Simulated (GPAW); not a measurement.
# How CdS (Greenockite) absorbs and reflects light, part 2 of 2

Wanted: where CdS (Greenockite) starts to absorb, how strongly, and its refractive index. The cell comes from an older database entry, whose edges can differ from later determinations, mostly by under a per cent.

GPAW 26.7.0; DFT, LDA, plane-wave PAW (GPAW data sets), scalar-relativistic, RPA, optical limit.

So far. Step 2 (Ground state): There is a gap, 0.89 eV on this mesh (points off the mesh can give less), so no carriers' term is needed.

The database entry behind the starting cell differs from later determinations by our own check (about 0.35 % long), so it need not match the best structure at ambient conditions.

## 4. Dielectric function, RPA (continued)

Some rows of df_x.csv (energy; Re and Im without local fields; Re and Im with them):

```text
0.000000, 7.068173, 0.000000, 6.397773, -0.000000
0.651243, 7.506993, 0.396790, 6.828148, 0.394065
1.347938, 7.695120, 1.306472, 6.972982, 1.292360
2.095014, 6.793689, 1.695130, 5.973970, 1.671599
2.898142, 7.657810, 2.266660, 6.661403, 2.140491
3.763875, 7.599080, 5.690093, 6.591512, 5.165754
4.699832, 4.388308, 5.876278, 3.258831, 5.287770
5.714917, 3.834643, 6.102281, 2.439847, 4.733578
6.819608, 0.229978, 7.021121, 0.728200, 5.003957
8.026317, -2.678367, 5.059003, -0.650354, 4.859879
9.349861, -1.545642, 2.337803, -0.891659, 2.389406
10.808071, -0.909465, 1.715142, -0.369565, 1.660337
12.422601, -0.342644, 1.028407, -0.147080, 1.069689
14.220012, -0.182744, 0.878435, 0.079307, 0.869652
16.233242, 0.071082, 0.539607, 0.323834, 0.549496
18.503643, 0.356344, 0.370451, 0.470545, 0.473522
21.083856, 0.429527, 0.308960, 0.535414, 0.403555
24.041937, 0.519099, 0.199364, 0.595988, 0.298832
27.467452, 0.633210, 0.155294, 0.628594, 0.248878
```

The Im ε has structure finer than the step of the table below, so its rows give means over 0.5 eV, whole bins alone (the curve runs from 0 to 29.5 eV). Peaks (eV: height): E ∥ x 4.52: 6.15, 5.12: 5.96, 6.60: 5.69; E ∥ z 1.49: 2.38, 4.61: 7.48, 5.17: 7.35, 6.55: 5.69, 7.91: 5.51.

Sum at mesh points, not converged in k; values under the direct gap are tails of Lorentzian lines. Im ε against photon energy; means over each step:

```tsv
photon energy (eV)	E ∥ x	E ∥ z
0.5	0.251	0.216
1.0	0.920	0.975
1.5	1.45	1.67
2.0	1.81	1.76
2.5	2.07	2.20
3.0	2.63	2.55
3.5	3.74	2.86
4.0	5.30	5.96
4.5	5.75	7.01
5.0	5.45	6.76
5.5	5.00	4.10
6.0	4.94	4.29
6.5	5.30	5.31
7.0	4.70	4.72
7.5	4.85	4.91
8.0	4.71	5.12
8.5	3.37	3.50
9.0	2.71	2.47
9.5	2.25	2.14
10.0	1.81	1.94
10.5	1.66	1.71
11.0	1.54	1.49
11.5	1.36	1.24
12.0	1.13	1.08
12.5	1.03	0.907
13.0	0.874	0.921
13.5	0.811	0.884
14.0	0.905	1.05
14.5	0.802	0.933
15.0	0.679	0.741
15.5	0.597	0.626
16.0	0.554	0.558
16.5	0.544	0.499
17.0	0.527	0.468
17.5	0.508	0.446
18.0	0.473	0.412
18.5	0.472	0.432
19.0	0.471	0.471
19.5	0.461	0.469
20.0	0.422	0.444
20.5	0.410	0.421
21.0	0.407	0.391
21.5	0.388	0.355
22.0	0.362	0.367
22.5	0.341	0.364
23.0	0.315	0.315
23.5	0.310	0.295
24.0	0.300	0.300
24.5	0.283	0.298
25.0	0.291	0.299
25.5	0.296	0.279
26.0	0.293	0.282
26.5	0.268	0.261
27.0	0.253	0.217
27.5	0.243	0.203
28.0	0.216	0.200
28.5	0.216	0.206
29.0	0.215	0.213
```

The reflectivity at normal incidence has structure finer than the step of the table below, so its rows give means over 1 eV, whole bins alone (the curve runs from 0 to 29.5 eV). Peaks (eV: height): E ∥ x 4.5: 27.3, 8.2: 36.1; E ∥ z 5.3: 35.5, 8.6: 38.9, 14.5: 18.2.

Sum at mesh points, not converged in k. The reflectivity at normal incidence by photon energy; means over each step:

```tsv
photon energy (eV)	E ∥ x (%)	E ∥ z (%)
1	19.8	20.4
2	19.6	19.8
3	21.6	21.0
4	25.7	27.7
5	25.3	30.4
6	24.3	21.3
7	26.8	26.6
8	32.7	33.7
9	32.3	34.2
10	28.6	28.1
11	24.5	26.8
12	23.1	23.1
13	18.4	15.2
14	13.7	13.5
15	13.7	16.4
16	9.32	12.1
17	7.01	8.02
18	5.62	5.31
19	4.73	4.27
20	4.28	4.42
21	3.71	3.96
22	3.36	3.15
23	2.76	3.02
24	2.31	2.30
25	1.93	2.18
26	2.00	2.08
27	1.81	1.87
28	1.56	1.35
```

The loss function −Im 1/ε at q → 0 has structure finer than the step of the table below, so its rows give means over 1 eV, whole bins alone (the curve runs from 0 to 29.5 eV). Peaks (eV: height): E ∥ x 13.5: 1.24, 15.1: 1.53; E ∥ z 12.3: 1.17, 16.1: 1.66.

Sum at mesh points, not converged in k; values under the direct gap are tails of Lorentzian lines. Loss function −Im 1/ε at q → 0 against energy loss; means over each step:

```tsv
energy loss (eV)	E ∥ x	E ∥ z
1	0.0199	0.0201
2	0.0412	0.0420
3	0.0529	0.0525
4	0.0846	0.0684
5	0.137	0.144
6	0.166	0.182
7	0.197	0.193
8	0.216	0.201
9	0.333	0.344
10	0.493	0.476
11	0.623	0.620
12	0.826	0.916
13	1.12	1.08
14	1.13	0.960
15	1.41	1.35
16	1.41	1.60
17	1.25	1.43
18	1.14	1.14
19	1.03	0.964
20	0.987	0.999
21	0.908	0.949
22	0.855	0.821
23	0.745	0.786
24	0.658	0.658
25	0.589	0.635
26	0.602	0.607
27	0.544	0.519
28	0.468	0.415
```

The Im ε, E ∥ x has structure finer than the step of the table below, so its rows give means over 1 eV, whole bins alone (the curve runs from 0 to 29.5 eV). Peaks (eV: height): without local fields 4.5: 6.80, 5.1: 6.93, 6.5: 8.48; with local fields 4.5: 6.15, 5.1: 5.96, 6.6: 5.69.

Sum at mesh points, not converged in k; values under the direct gap are tails of Lorentzian lines. Im ε, E ∥ x against photon energy; means over each step:

```tsv
photon energy (eV)	without local fields	with local fields
1	0.912	0.907
2	1.80	1.77
3	2.87	2.70
4	5.66	5.13
5	6.26	5.42
6	6.94	4.96
7	7.18	4.90
8	5.13	4.52
9	2.74	2.73
10	1.88	1.85
11	1.56	1.53
12	1.06	1.17
13	0.908	0.889
14	0.915	0.860
15	0.693	0.685
16	0.570	0.562
17	0.494	0.529
18	0.380	0.480
19	0.418	0.471
20	0.366	0.425
21	0.308	0.406
22	0.283	0.362
23	0.234	0.319
24	0.203	0.298
25	0.183	0.290
26	0.176	0.289
27	0.166	0.255
28	0.153	0.220
```

Optical constants at common wavelengths, from n + ik = √ε:

```tsv
wavelength (nm)	n x	k x	R (%) x	1/α x	n z	k z	R (%) z	1/α z
800	2.51	0.327	19.2	195 nm	2.47	0.427	19.2	149 nm
633	2.49	0.415	19.4	122 nm	2.61	0.348	20.6	145 nm
532	2.57	0.366	20.2	116 nm	2.58	0.409	20.5	103 nm
405	2.71	0.500	22.7	64 nm	2.67	0.508	22.2	63 nm
308	2.57	1.023	25.5	24 nm	2.85	1.050	28.4	23 nm
248	2.29	1.198	25.3	16 nm	2.28	1.489	29.7	13 nm
193	2.01	1.304	25.3	12 nm	2.03	1.309	25.5	12 nm
```

Below the direct gap, k and the depth come from the tails of the Lorentzian lines, not from transitions.

Rows near the edge hang on the gap, which this functional as a rule makes too small, and phonon-assisted absorption is left out.

## 5. Outcome

```json
{"electronic dielectric constant ε∞, mean over x, y and z (by symmetry where fewer were run) (RPA)": "6.43", "centre of weight of the strongest loss peak in the window, first axis": "16.4 eV"}
```

**Reading.** At this level (LDA, RPA) CdS has a mean ε∞ = 6.43 and n = 2.64 at 1550 nm (E ∥ x). On the mesh the gap is 0.89 eV and the least direct gap 0.89 eV. Local fields change the static value along x from 7.07 to 6.40 (-9 %). The static values by axis are 6.40 (x), 6.51 (z). Excitons and phonon-assisted transitions are missing; LDA gaps are as a rule too small, which pulls the onset down and ε∞ up. The curves end at 29 eV, about where the summed bands run out. In this version of GPAW the matrix elements of the optical limit are incomplete, which can lower ε − 1 by up to a tenth where first-row anions or d states rule, and shift it by more in d metals. The sum runs over mesh points 0.16 Å⁻¹ apart with no interpolation, so peaks are partly noise of the mesh; over so small a direct gap single mesh points weigh heavily, so ε∞, n and their changes from run to run can be far off.

Measured cost of the runs behind these results (GPAW, LDA, CdS, 4 atoms, cutoff 500 eV), all on 1 thread of Arm Neoverse V2, shared host:

| run | k-mesh | local-field cutoff | wall time |
| --- | --- | --- | --- |
| SCF | 6×6×4 | – | 23 s |
| states at fixed density | 12×12×6 | – | 12 min |
| dielectric function | 12×12×6 | 50 eV | 68 s |

Each time is that of one step. Some steps read the files of earlier runs, which need not all be listed here.

[Machine, clock and banner lines and Python warnings are left out of the logs.]

[Logs are printed without paths, hosts, clocks, repeated set-up lines and the standing remarks that a program may print on its own settings, such as how far it seeks lower states.]

[Hosts, paths, dates, database ids (printed as entryN), source tags and the programs' standing remarks are cut or masked in the printed files.]
